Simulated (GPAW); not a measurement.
Consider AgO (I4_1/a).

```xyz
16
Lattice="-3.4165 3.4165 4.5610 3.4165 -3.4165 4.5610 3.4165 3.4165 -4.5610" Properties=species:S:1:pos:R:3 pbc="T T T"
Ag    1.7083    3.4165   -1.1402
Ag    3.4165    1.7083    1.1402
Ag    1.7083    0.0000    3.4207
Ag    0.0000    1.7083    5.7012
Ag    1.7083    3.4165    3.4207
Ag    0.0000    5.1248    1.1402
Ag   -1.7083    3.4165    3.4207
Ag    0.0000    1.7083    1.1402
O     1.6194    3.9618    1.4796
O     3.9618    1.7971    3.7601
O     1.7971   -0.5453    6.0406
O     2.8712   -1.7971    3.7601
O     5.2136   -0.5453    0.8009
O     2.8712    1.6194   -1.4796
O     1.6194    0.5453    0.8009
O     0.5453    1.7971    3.0814
```

Absorber: atom 9, with 2 Ag at 2.02 Å and 1 Ag at 2.17 Å (distorted pyramidal, site symmetry 1). Method: GPAW, LDA, excited-electron core hole (neutral cell), 16-atom cell with 6.6 Å between holes, 4×4×4 k points, dipole transitions, Gaussian full width 0.9 eV up to 4 eV, rising linearly to 3.5 eV at 25 eV.

**Question.** Where do the maxima of the O K edge fall?

Main maxima up to 24 eV above the zero (height): 0.3 eV (2.24), 4.4 eV (1.24), 5.8 eV (1.36), 7.2 eV (1.26) and 13.9 eV (0.96). A K edge sees empty p states on the absorber. The total-energy difference is 533.18 eV. One term is added: -8.83 eV, since the hole is spin-paired here and a spin-polarised one costs that much less in the free atom (computed apart). The photon energy is then 524.35 eV. The functional leaves an error in such absolute values: in the free atom LDA prices this hole 4.1 eV below PBE (computed apart), and PBE is itself good to a few eV.

The O K spectrum (energy from the lowest empty level; intensity scaled to a mean of 1 over the first 20 eV; polarised curves are means over the symmetry-equivalent atoms):

| E (eV) | isotropic | ε ⊥ c | ε ∥ c |
| --- | --- | --- | --- |
| -2.0 | 0.00 | 0.00 | 0.00 |
| -1.4 | 0.00 | 0.00 | 0.00 |
| -0.8 | 0.07 | 0.05 | 0.10 |
| -0.2 | 1.09 | 0.85 | 1.56 |
| 0.4 | 2.23 | 1.85 | 2.98 |
| 1.0 | 0.93 | 0.83 | 1.14 |
| 1.6 | 0.27 | 0.30 | 0.22 |
| 2.2 | 0.54 | 0.63 | 0.36 |
| 2.8 | 0.89 | 0.98 | 0.70 |
| 3.4 | 0.98 | 1.05 | 0.84 |
| 4.0 | 1.17 | 1.28 | 0.95 |
| 4.6 | 1.22 | 1.33 | 1.02 |
| 5.2 | 1.25 | 1.36 | 1.03 |
| 5.8 | 1.36 | 1.50 | 1.09 |
| 6.4 | 1.23 | 1.29 | 1.11 |
| 7.0 | 1.25 | 1.23 | 1.28 |
| 7.6 | 1.20 | 1.17 | 1.25 |
| 8.2 | 1.09 | 1.07 | 1.13 |
| 8.8 | 1.12 | 1.06 | 1.23 |
| 9.4 | 1.10 | 1.01 | 1.29 |
| 10.0 | 1.01 | 0.91 | 1.22 |
| 10.6 | 0.90 | 0.81 | 1.10 |
| 11.2 | 0.81 | 0.73 | 0.96 |
| 11.8 | 0.76 | 0.71 | 0.87 |
| 12.4 | 0.81 | 0.75 | 0.93 |
| 13.0 | 0.90 | 0.81 | 1.07 |
| 13.6 | 0.95 | 0.85 | 1.15 |
| 14.2 | 0.95 | 0.85 | 1.15 |
| 14.8 | 0.93 | 0.84 | 1.09 |
| 15.4 | 0.90 | 0.84 | 1.03 |
| 16.0 | 0.89 | 0.84 | 0.97 |
| 16.6 | 0.88 | 0.86 | 0.93 |
| 17.2 | 0.88 | 0.88 | 0.88 |
| 17.8 | 0.89 | 0.91 | 0.84 |
| 18.4 | 0.90 | 0.96 | 0.79 |
| 19.0 | 0.91 | 1.00 | 0.73 |
| 19.6 | 0.90 | 1.01 | 0.67 |
| 20.2 | 0.87 | 0.99 | 0.64 |
| 20.8 | 0.83 | 0.94 | 0.63 |
| 21.4 | 0.80 | 0.87 | 0.65 |
| 22.0 | 0.78 | 0.83 | 0.68 |
| 22.6 | 0.76 | 0.80 | 0.70 |
| 23.2 | 0.75 | 0.78 | 0.69 |
| 23.8 | 0.73 | 0.77 | 0.65 |
| 24.4 | 0.71 | 0.76 | 0.61 |
| 25.0 | 0.70 | 0.76 | 0.58 |
| 25.6 | 0.71 | 0.78 | 0.57 |
| 26.2 | 0.73 | 0.80 | 0.58 |
| 26.8 | 0.76 | 0.82 | 0.63 |
| 27.4 | 0.79 | 0.84 | 0.70 |
| 28.0 | 0.82 | 0.85 | 0.77 |
| 28.6 | 0.84 | 0.84 | 0.84 |
| 29.2 | 0.85 | 0.83 | 0.91 |
| 29.8 | 0.86 | 0.81 | 0.96 |
| 30.4 | 0.87 | 0.80 | 1.01 |
| 31.0 | 0.89 | 0.80 | 1.06 |
| 31.6 | 0.92 | 0.82 | 1.11 |

The unit cell's mesh shows no gap over 0.35 eV. That is right for a metallic compound; for a small-gap or correlated insulator it would be the fault of the functional or of the assumed magnetic order, and the hole would be screened too well. The mesh is coarse (0.33 Å⁻¹ between points), so small maxima may be mesh ripples. The structure is a published determination, not relaxed.

What the underlying runs cost (GPAW, LDA, AgO, 16 atoms, cutoff 500 eV), all on 4 MPI ranks of AMD EPYC 7R43 (Zen 3), shared host:

| run | k-mesh | spectrum's k-mesh | empty bands | core hole | wall time |
| --- | --- | --- | --- | --- | --- |
| SCF | 3×3×3 | – | – | – | 77 s |
| core-level spectrum | 4×4×4 | 4×4×4 | 129 | XCH | 8.2 min |

[Banner, clock and machine lines of the logs are left out without a mark of their own.]

[Logs are printed without paths, hosts, clocks, repeated set-up lines and the standing remarks that a program may print on its own settings, such as how far it seeks lower states.]

[Hosts, paths, dates, database ids (printed as entryN), source tags and the programs' standing remarks are cut or masked in the printed files.]

[Lists of maxima count a maximum above −3 eV only where it reaches 4 % of the highest in the window and stands out from its surroundings by 2 % of it (1.5 % where it reaches 55 %); shoulders and weaker maxima are passed over, and of the rest the first, up to two pre-edge ones and the few strongest are named.]
